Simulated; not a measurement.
**Structural relaxation of ThI4 (P2_1/c) (120 atoms)**

Wanted: the relaxed structure of ThI4 (P2_1/c) (120 atoms) and its electronic structure.

Method: Kohn-Sham DFT, PBE, norm-conserving pseudopotentials, plane waves.

## Step 1: The starting structure

The cell holds 120 atoms: 24 Th and 96 I. Cell: a = 23.298 Å, b = 16.136 Å, c = 14.283 Å, α = 90.0°, β = 113.8°, γ = 90.0°. It derives from ThI4 (P2_1/c), repeated 3×2×1. ThI4, space group P2_1/c, structure from the Crystallography Open Database, 3 x 2 x 1 conventional cells; every coordinate displaced by a Gaussian of 0.01 Å.

Before any run, some limits are plain. Only the Γ point is sampled, in a cell whose shortest periodic width is 13 Å. No spin–orbit coupling is included, so levels derived from the heavy atoms are approximate.

## Step 2: Single point at the start

A single point comes first, to see the forces before anything moves.

The input, input.yaml:

```yaml
crystal:
  lattice:
    - [23.298, 0.0, 0.0]
    - [0.0, 16.136, 0.0]
    - [-5.77152, 0.0, 13.06465]
  atoms:
    - { symbol: Th, position: [0.00135, 0.00669, 0.18257] }
    - { symbol: Th, position: [0.33078, 0.25733, 0.31666] }
    - { symbol: Th, position: [0.33168, 0.49234, 0.81715] }
    - { symbol: Th, position: [0.00135, 0.24212, 0.68277] }
    - { symbol: I, position: [0.08401, 0.45508, 0.06045] }
    - { symbol: I, position: [0.25034, 0.20538, 0.44085] }
    - { symbol: I, position: [0.24962, 0.04506, 0.94183] }
    - { symbol: I, position: [0.08284, 0.29406, 0.5588] }
    - { symbol: I, position: [0.2264, 0.12707, 0.17933] }
    - { symbol: I, position: [0.10677, 0.37801, 0.32063] }
    - { symbol: I, position: [0.10597, 0.37362, 0.82035] }
    - { symbol: I, position: [0.22735, 0.12405, 0.68064] }
    - { symbol: I, position: [0.25723, 0.34705, 0.09764] }
    - { symbol: I, position: [0.07567, 0.09648, 0.40236] }
    - { symbol: I, position: [0.07608, 0.15441, 0.90307] }
    - { symbol: I, position: [0.25813, 0.40451, 0.59886] }
    - { symbol: I, position: [0.05009, 0.18192, 0.15127] }
    - { symbol: I, position: [0.28431, 0.43194, 0.34902] }
    - { symbol: I, position: [0.28391, 0.31826, 0.84938] }
    - { symbol: I, position: [0.05043, 0.06791, 0.65071] }
    - { symbol: Th, position: [0.00173, 0.50568, 0.18227] }
    - { symbol: Th, position: [0.33122, 0.75728, 0.31606] }
    - { symbol: Th, position: [0.3307, 0.99196, 0.81544] }
    - { symbol: Th, position: [0.00142, 0.74281, 0.68395] }
    - { symbol: I, position: [0.08411, 0.95487, 0.05904] }
    - { symbol: I, position: [0.25093, 0.70492, 0.44355] }
    - { symbol: I, position: [0.25044, 0.54591, 0.94091] }
    - { symbol: I, position: [0.08335, 0.79482, 0.55765] }
    - { symbol: I, position: [0.22707, 0.62582, 0.17985] }
    - { symbol: I, position: [0.10596, 0.87697, 0.31916] }
    - { symbol: I, position: [0.10654, 0.87368, 0.82001] }
    - { symbol: I, position: [0.22674, 0.62358, 0.67983] }
    - { symbol: I, position: [0.25656, 0.84616, 0.0964] }
    - { symbol: I, position: [0.07647, 0.59577, 0.40185] }
    - { symbol: I, position: [0.07645, 0.65354, 0.90278] }
    - { symbol: I, position: [0.25758, 0.90393, 0.59914] }
    - { symbol: I, position: [0.05068, 0.68144, 0.15187] }
    - { symbol: I, position: [0.283, 0.93213, 0.34737] }
    - { symbol: I, position: [0.28183, 0.81781, 0.84643] }
    - { symbol: I, position: [0.04974, 0.56861, 0.65154] }
    - { symbol: Th, position: [0.33582, 0.00829, 0.18404] }
    - { symbol: Th, position: [0.66487, 0.25685, 0.31625] }
    - { symbol: Th, position: [0.66478, 0.49248, 0.81642] }
    - { symbol: Th, position: [0.33597, 0.24183, 0.68467] }
    - { symbol: I, position: [0.4159, 0.45555, 0.05874] }
    - { symbol: I, position: [0.58436, 0.20514, 0.44256] }
    - { symbol: I, position: [0.58376, 0.04556, 0.9415] }
    - { symbol: I, position: [0.41503, 0.29593, 0.55797] }
    - { symbol: I, position: [0.56089, 0.12766, 0.18042] }
    - { symbol: I, position: [0.43948, 0.37632, 0.31903] }
    - { symbol: I, position: [0.43884, 0.37293, 0.82025] }
    - { symbol: I, position: [0.5604, 0.12283, 0.68029] }
    - { symbol: I, position: [0.59067, 0.34482, 0.09789] }
    - { symbol: I, position: [0.40971, 0.09505, 0.40277] }
    - { symbol: I, position: [0.40966, 0.15432, 0.90335] }
    - { symbol: I, position: [0.59057, 0.40355, 0.59732] }
    - { symbol: I, position: [0.38295, 0.18141, 0.15201] }
    - { symbol: I, position: [0.61613, 0.43228, 0.347] }
    - { symbol: I, position: [0.6173, 0.31832, 0.849] }
    - { symbol: I, position: [0.38343, 0.06693, 0.65258] }
    - { symbol: Th, position: [0.33564, 0.5076, 0.18399] }
    - { symbol: Th, position: [0.66423, 0.75778, 0.31553] }
    - { symbol: Th, position: [0.66399, 0.99234, 0.81594] }
    - { symbol: Th, position: [0.33623, 0.74306, 0.68462] }
    - { symbol: I, position: [0.41626, 0.95476, 0.05945] }
    - { symbol: I, position: [0.58342, 0.70518, 0.44105] }
    - { symbol: I, position: [0.58403, 0.54627, 0.94266] }
    - { symbol: I, position: [0.41622, 0.79507, 0.5589] }
    - { symbol: I, position: [0.56099, 0.62618, 0.17964] }
    - { symbol: I, position: [0.43997, 0.8776, 0.32041] }
    - { symbol: I, position: [0.4395, 0.87337, 0.82009] }
    - { symbol: I, position: [0.56011, 0.62371, 0.68078] }
    - { symbol: I, position: [0.59164, 0.84506, 0.09812] }
    - { symbol: I, position: [0.40922, 0.5952, 0.40302] }
    - { symbol: I, position: [0.40879, 0.65421, 0.90113] }
    - { symbol: I, position: [0.59088, 0.90439, 0.59658] }
    - { symbol: I, position: [0.38305, 0.68198, 0.15205] }
    - { symbol: I, position: [0.61574, 0.93127, 0.34886] }
    [... 36 atom lines left out ...]
    - { symbol: I, position: [0.74195, 0.6546, 0.90168] }
    - { symbol: I, position: [0.92429, 0.90441, 0.59773] }
    - { symbol: I, position: [0.71628, 0.68328, 0.15148] }
    - { symbol: I, position: [0.94992, 0.93177, 0.34922] }
    - { symbol: I, position: [0.95019, 0.81821, 0.84935] }
    - { symbol: I, position: [0.71712, 0.56736, 0.65169] }
kpoints:
  mp_grid: { grid: [1, 1, 1] }
hamiltonian:
  xc: pbe
  pseudopotentials: { kind: nc, accuracy: standard }
scf:
  occupations: { method: fixed }
output:
  forces: true
```

The run is started by

```bash
$ dft run input.yaml --threads 16 --pin off --max-ram 31232MiB --backend cpu --events-out ev --progress --plain --runs-dir out
```

Numbers of over 12 decimals in the logs are rounded to 6 here.

Log:

```text
Engine: dft, aarch64-unknown-linux-gnu
Pseudopotentials: kind: nc
Pseudopotential: Th, nc, valence charge 22, recommended cutoff 950 eV (normal), Th.nc.paw
Pseudopotential: I, nc, valence charge 7, recommended cutoff 952.398519 eV (normal), I.nc.paw (PseudoDojo's, or run here from an input of PseudoDojo's; its table is named by hamiltonian.pseudopotentials.accuracy)
[... 5 lines on functional and potentials left out ...]
Crystal: 120 atoms, lattice volume = 4911.479 Å³
Basis set: ecut = 952.398519 eV, 327779 PW (Γ), exchange–correlation on 480×360×288 points (8 copies of the dense FFT grid, shifted against one another)
Bands: 720, of which v1, the nominal top of the filled ones, is band 600 counted from 1 (599 counted from 0)
Symmetry: 1 space group operations
Space group: P1 (ITA 1), of the structure as read, at distance tolerance 1.7e-4 Å
k-points: 1
[... 2 lines on functional and potentials left out ...]
Initial density: superposition of atomic densities (chi_scale 0.1, normalization cell, long waves kept (reshape's long-wave potential 0.05 eV rms))
Initial wavefunctions: pseudopotential atomic-orbital guess
Functional: x = pbe(κ = 0.804, μ = 0.219515), c = pbe(β = 0.066725)
SCF iter   1: F=—  HF=-147757.163268 eV  |F-HF|=—  |Δ(HF+E_count)|=         —  Δρ=3.72e-1  dr2=1.91e4  ethr=3.10e-3  ⟨swp⟩=5.0  Hψ=2629  notcnv=0  defer=90
preconditioner: auto → Resta (q_TF=auto, 2.157 Å⁻¹)  ε∞=15.0  [insulator: Δε(μ)=0.000 eV  Ē_g=3.926 eV  n_scr=840 (ndim 8)  ℏωp=14.7 eV  f_vac=0.043  ε∞_Penn≈15.0]
SCF iter   2: F=—  HF=-148293.470831 eV  |F-HF|=—  |Δ(HF+E_count)|=    5.36e2  Δρ=1.62e-1  dr2=2.27e3  ethr=3.10e-3  ⟨swp⟩=8.0  Hψ=3116  notcnv=0  defer=120
SCF iter   3: F=—  HF=-147711.748779 eV  |F-HF|=—  |Δ(HF+E_count)|=    5.82e2  Δρ=1.04e-1  dr2=1.08e3  ethr=3.10e-3  ⟨swp⟩=8.0  Hψ=2267  notcnv=0  defer=116
SCF iter   4: F=—  HF=-147292.885282 eV  |F-HF|=—  |Δ(HF+E_count)|=    4.19e2  Δρ=3.72e-2  dr2=1.74e2  ethr=3.10e-3  ⟨swp⟩=9.0  Hψ=2367  notcnv=0  defer=117
SCF iter   5: F=—  HF=-147231.739724 eV  |F-HF|=—  |Δ(HF+E_count)|=    6.11e1  Δρ=5.17e-3  dr2=1.92e0  ethr=3.10e-3  ⟨swp⟩=6.0  Hψ=1691  notcnv=0  defer=117
SCF iter   6: F=—  HF=-147244.848909 eV  |F-HF|=—  |Δ(HF+E_count)|=    1.31e1  Δρ=2.70e-2  dr2=1.02e2  ethr=1.60e-4  ⟨swp⟩=9.0  Hψ=3129  notcnv=0  defer=115
SCF iter   7: F=—  HF=-147231.649367 eV  |F-HF|=—  |Δ(HF+E_count)|=    1.32e1  Δρ=5.22e-3  dr2=1.17e0  ethr=1.60e-4  ⟨swp⟩=7.0  Hψ=2753  notcnv=0  defer=116
SCF iter   8: F=—  HF=-147231.416510 eV  |F-HF|=—  |Δ(HF+E_count)|=   2.33e-1  Δρ=1.86e-3  dr2=2.41e-1  ethr=9.72e-5  ⟨swp⟩=4.0  Hψ=1774  notcnv=0  defer=118
SCF iter   9: F=—  HF=-147231.382476 eV  |F-HF|=—  |Δ(HF+E_count)|=   3.40e-2  Δρ=4.24e-4  dr2=1.95e-2  ethr=2.01e-5  ⟨swp⟩=4.0  Hψ=909  notcnv=0  defer=118
SCF iter  10: F=—  HF=-147231.385210 eV  |F-HF|=—  |Δ(HF+E_count)|=   2.73e-3  Δρ=1.43e-4  dr2=3.14e-3  ethr=1.62e-6  ⟨swp⟩=4.0  Hψ=1213  notcnv=0  defer=118
SCF iter  11: F=—  HF=-147231.385795 eV  |F-HF|=—  |Δ(HF+E_count)|=   5.85e-4  Δρ=4.29e-5  dr2=4.90e-4  ethr=2.62e-7  ⟨swp⟩=2.0  Hψ=1217  notcnv=0  defer=118
SCF iter  12: F=—  HF=-147231.385978 eV  |F-HF|=—  |Δ(HF+E_count)|=   1.83e-4  Δρ=1.27e-4  dr2=2.17e-3  ethr=4.09e-8  ⟨swp⟩=4.0  Hψ=1693  notcnv=0  defer=118  recentre
SCF iter  13: F=—  HF=-147231.385492 eV  |F-HF|=—  |Δ(HF+E_count)|=   4.86e-4  Δρ=2.98e-5  dr2=1.24e-4  ethr=4.09e-8  ⟨swp⟩=3.0  Hψ=1231  notcnv=0  defer=118
SCF iter  14: F=—  HF=-147231.385494 eV  |F-HF|=—  |Δ(HF+E_count)|=   2.07e-6  Δρ=7.97e-6  dr2=1.49e-5  ethr=1.03e-8  ⟨swp⟩=2.0  Hψ=1095  notcnv=0  defer=118
SCF iter  15: F=—  HF=-147231.394023 eV  |F-HF|=—  |Δ(HF+E_count)|=   8.53e-3  Δρ=3.38e-6  dr2=3.27e-6  ethr=1.24e-9  ⟨swp⟩=3.0  Hψ=1257  notcnv=0  defer=118
SCF iter  16: F=—  HF=-147231.394023 eV  |F-HF|=—  |Δ(HF+E_count)|=   9.81e-8  Δρ=1.29e-6  dr2=3.09e-7  ethr=2.73e-10  ⟨swp⟩=2.0  Hψ=1190  notcnv=0  defer=118
SCF iter  17: F=-147231.394023 eV  HF=-147231.394023 eV  |F-HF|=3.49e-10  |Δ(HF+E_count)|=   8.42e-8  Δρ=5.24e-7  dr2=3.05e-8  ethr=8.33e-12  ⟨swp⟩=7.0  Hψ=3114  notcnv=0
SCF 1 converged in 17 iterations: F = -147231.394023 eV  dr2 = 3.05e-8
SCF converged after 17 iterations
Free energy (F): -147231.394023 eV
Harris-Foulkes:  -147231.394023 eV  (|F-HF|=3.49e-10)
Internal energy: -147231.394023 eV  (E = F + TS)
E sigma→0 (E₀):  -147231.394023 eV
Fermi energy:    5.341878 eV
--- Per-component energies (eV) ---
  E_band       = -21468.487886
  E_kinetic    = 48511.667051
  E_local      = -145879.274490  (includes V_loc(G=0)·N_el)
  E_nonlocal   = -4253.580683
  E_hartree    = 50399.757293
  E_xc         = -22181.477895
  E_vxc        = -20646.831748  (∫ρ·V_xc dr)
  E_ewald      = -73828.485301
  E_smearing   = -0.000000  (= −TS)
  E_closure    = 0.000000  (closes the sum)
  Σ components = -147231.394023   (vs F -147231.394023, Δ=0.00e0)
--- Forces (eV/Å), atoms counted from 1 ---
  atom   1  Th     0.12664054     0.15727344    -0.03231713
  atom   2  Th     0.03218026    -0.00809815     0.00397837
  atom   3  Th    -0.17233943     0.06170349    -0.03080333
  atom   4  Th     0.12949988     0.01954461     0.04192883
  atom   5  I     -0.00222526    -0.00341483    -0.09735316
  atom   6  I     -0.05943472    -0.02738029     0.04796289
  atom   7  I      0.07807524    -0.01681240    -0.05315173
  atom   8  I      0.03392458     0.04276293     0.03225767
  atom   9  I      0.01302003     0.01440528     0.04064600
  atom  10  I     -0.04645461    -0.10205560     0.00850285
  atom  11  I      0.04108338    -0.03275781    -0.04626495
  atom  12  I     -0.05685369    -0.03807725    -0.00628881
  atom  13  I     -0.02767587    -0.11626308    -0.09219261
  atom  14  I      0.03699049    -0.12372971     0.06544066
[...]
atom 119  I      0.00021214    -0.03796995     0.02496569
  atom 120  I     -0.01742690    -0.00062199    -0.05546136
  max |Σ_I F_I| component: 4.13e-5 eV/Å
```

It took 3 min on 16 threads of Arm Neoverse V2, shared host; peak memory 22 GiB; 48 min of CPU time.

The column dr2 measures how far the density is from self-consistency, as an energy; F and HF (Harris–Foulkes) agree once it is small.

Read from the output:

```yaml
free_energy: -147231.3940 eV
free_energy_per_atom: -1226.9283 eV/atom
scf_cycles: 17
r_m_s_force_component: 0.07403 eV/Å
longest_force: 0.314 eV/Å
fermi_energy: 5.342 eV
```

The r.m.s. force component of 0.074 eV/Å sets the starting point.

Length of the force by element:

```tsv
element	coordination	atoms	mean length of the force (eV/Å)	spread	least	most
I	all	96	0.101	0.05	0.0274	0.270
Th	all	24	0.163	0.0722	0.0334	0.314
```

## Step 3: Relaxation

With the cell held, the atoms are moved downhill towards a nearby minimum.

input.yaml: that of step 2 with these lines changed.

```diff
@@ -16 +16,4 @@
   forces: true
+relax:
+  f_tol: 0.03
+  max_steps: 60
```

Log:

```text
[...]
Crystal: 120 atoms, lattice volume = 4911.479 Å³
Basis set: ecut = 952.398519 eV, 327779 PW (Γ), exchange–correlation on 480×360×288 points (8 copies of the dense FFT grid, shifted against one another)
Bands: 720, of which v1, the nominal top of the filled ones, is band 600 counted from 1 (599 counted from 0)
Symmetry: 1 space group operations
[...]
k-points: 1
[...]
SCF iter   1: F=—  HF=-147757.163261 eV  |F-HF|=—  |Δ(HF+E_count)|=         —  Δρ=3.72e-1  dr2=1.91e4  ethr=3.10e-3  ⟨swp⟩=5.0  Hψ=2629  notcnv=0  defer=90
[...]
SCF iter  14: F=-147231.394015 eV  HF=-147231.394026 eV  |F-HF|=1.13e-5  |Δ(HF+E_count)|=   2.21e-5  Δρ=8.32e-6  dr2=1.50e-5  ethr=1.88e-9  ⟨swp⟩=4.0  Hψ=3277  notcnv=0
SCF 1 converged in 14 iterations: F = -147231.394015 eV  dr2 = 1.50e-5
relax step   1: F+E_penalty+E_count = -147231.39401516 eV  Δ(F+E_penalty+E_count) = +0.000e0 eV  max|allowed force component| = 2.848e-1 eV/Å  Δτ_max = 0.0000 Å  (14 SCF iters, dr2 threshold 2.25e-5 eV, accepted)
[...]
relax step   2: F+E_penalty+E_count = -147231.48416270 eV  Δ(F+E_penalty+E_count) = -9.015e-2 eV  max|allowed force component| = 1.978e-1 eV/Å  Δτ_max = 0.0670 Å  (7 SCF iters, dr2 threshold 5.07e-6 eV, accepted)
[...]
relax step   3: F+E_penalty+E_count = -147231.52773992 eV  Δ(F+E_penalty+E_count) = -4.358e-2 eV  max|allowed force component| = 1.227e-2 eV/Å  Δτ_max = 0.0373 Å  (7 SCF iters, dr2 threshold 2.45e-6 eV, accepted)
[...]
relax step   4: F+E_penalty+E_count = -147231.52774001 eV  Δ(F+E_penalty+E_count) = -9.674e-8 eV  max|allowed force component| = 1.232e-2 eV/Å  Δτ_max = 0.0000 Å  (2 SCF iters, accepted)
SCF converged after 2 iterations
Free energy (F): -147231.527740 eV
[...]
Internal energy: -147231.527740 eV  (E = F + TS)
E sigma→0 (E₀):  -147231.527740 eV
Fermi energy:    5.317348 eV
[...]
--- Forces (eV/Å), atoms counted from 1 ---
  atom   1  Th     0.00335361     0.00127232     0.00331095
  atom   2  Th     0.00073384     0.00806971    -0.00313140
  atom   3  Th    -0.00581538    -0.00016862     0.00439595
  atom   4  Th     0.00298298     0.00012819     0.00549959
  atom   5  I     -0.00294261    -0.00051503     0.00181943
  atom   6  I      0.00263148    -0.00053210     0.00094152
  atom   7  I     -0.00031168    -0.00037907    -0.00353463
  atom   8  I     -0.00068035    -0.00023258    -0.00339468
  atom   9  I     -0.00100004    -0.00248473     0.00098737
  atom  10  I     -0.00139488    -0.00185557    -0.00109460
  atom  11  I     -0.00124857    -0.00226439    -0.00216433
  atom  12  I     -0.00255086     0.00039790     0.00325064
  atom  13  I     -0.00222082    -0.00259047     0.00197197
  atom  14  I      0.00328796    -0.00181776     0.00253034
[...]
atom 119  I      0.00200331     0.00028899     0.00124718
  atom 120  I     -0.00144701     0.00116538    -0.00182326
  max |Σ_I F_I| component: 4.16e-5 eV/Å
--- Relaxed structure (4 steps of the walk, 4 accepted, 0 SCFs on fresh bases) ---
  F+E_penalty+E_count = -147231.52774001 eV   max|allowed force component| = 1.232e-2 eV/Å
  atoms:
    - { symbol: Th, position: [0.0016794, 0.00796745, 0.182509] }
    - { symbol: Th, position: [0.331612, 0.257784, 0.317548] }
    - { symbol: Th, position: [0.331726, 0.492106, 0.817456] }
    - { symbol: Th, position: [0.00168817, 0.242298, 0.682577] }
[...]
- { symbol: I, position: [0.715795, 0.567079, 0.650136] }
```

The job ended after 6.5 min (16 threads; peak memory 22 GiB; 1.7 h of CPU time).

Step by step:

```tsv
step	energy less that of the first step (eV)	largest force component (eV/Å)
1	0.0000	0.2848
2	-0.0901	0.1978
3	-0.1337	0.0123
4	-0.1337	0.0123
```

The atoms that moved most (Å):

```tsv
atom	dx	dy	dz	length
I39	0.037	-0.015	0.048	0.063
I99	0.000	-0.037	0.031	0.049
I48	0.038	-0.025	0.013	0.048
I37	-0.025	0.028	-0.025	0.045
I78	0.031	0.028	0.014	0.044
I73	-0.040	0.011	-0.012	0.043
I58	0.012	0.013	0.039	0.043
I67	-0.014	-0.031	-0.019	0.039
```

The relaxation changed the energy by -1.11 meV/atom, and atoms moved by 0.026 Å r.m.s., 0.063 Å at most.

## Step 4: Structure statistics after relaxation

Bonds before and after, by the cutoffs listed below:

```tsv
pair	bonds before	bonds after	mean before (Å)	mean after (Å)	spread before (Å)	spread after (Å)
I-Th	192	192	3.201	3.207	0.058	0.055
```

Density 6.00 g/cm³, 40.93 Å³ an atom.

g(r), total and by pair (bins of 0.2 Å):

```tsv
r (Å)	total	I-I	I-Th	Th-Th
3.10	2.62	0.00	8.20	0.00
3.30	2.46	0.00	7.70	0.00
3.50	0.00	0.00	0.00	0.00
3.70	1.40	2.19	0.00	0.00
3.90	3.11	4.86	0.00	0.00
4.10	2.04	3.19	0.00	0.00
4.30	0.71	1.10	0.00	0.00
4.50	0.48	0.25	0.00	8.15
4.70	0.29	0.46	0.00	0.00
4.90	0.56	0.86	0.00	0.00
5.10	0.38	0.40	0.00	3.04
5.30	0.46	0.36	0.70	0.00
5.50	1.28	0.69	2.63	0.00
5.70	0.62	0.63	0.67	0.00
5.90	0.94	1.17	0.60	0.00
6.10	2.01	2.06	2.18	0.00
6.30	0.90	0.91	1.01	0.00
6.50	0.46	0.48	0.49	0.00
6.70	1.30	0.90	2.27	0.00
6.90	0.82	0.64	1.29	0.00
7.10	0.97	0.70	1.62	0.00
7.30	1.04	1.24	0.76	0.00
7.50	1.19	1.40	0.71	1.46
7.70	1.29	1.83	0.00	2.69
7.90	0.94	0.65	1.62	0.00
```

Bonds by pair of elements; cutoffs follow the first minimum of g(r), held within bounds set by covalent radii, and pairs that aren't listed don't count as bonded:

```tsv
pair A-B	cutoff (Å)	bonds	mean length (Å)	spread (Å)	shortest (Å)	B about A	A about B
I-Th	4.04	192	3.21	0.055	3.14	2	8
```

How many atoms have how many bonded neighbours:

```tsv
element	mean	2	8
I	2	96	0
Th	8	0	24
```

Bond angles (no mean is given where the spread exceeds 20°):

```tsv
angle	count	mean (°)	spread (°)
I-Th-I	672	-	-
Th-I-Th	96	93.5	7.8
```

With the cutoffs above, all I atoms have 2 and all Th atoms have 8 bonded neighbours.

(Part 1 of 2 ends here.)

[Logs are printed without paths, hosts, clocks, repeated set-up lines and the standing remarks that a program may print on its own settings, such as how far it seeks lower states.]

[Hosts, paths, dates, database ids (printed as entryN), source tags and the programs' standing remarks are cut or masked in the printed files.]
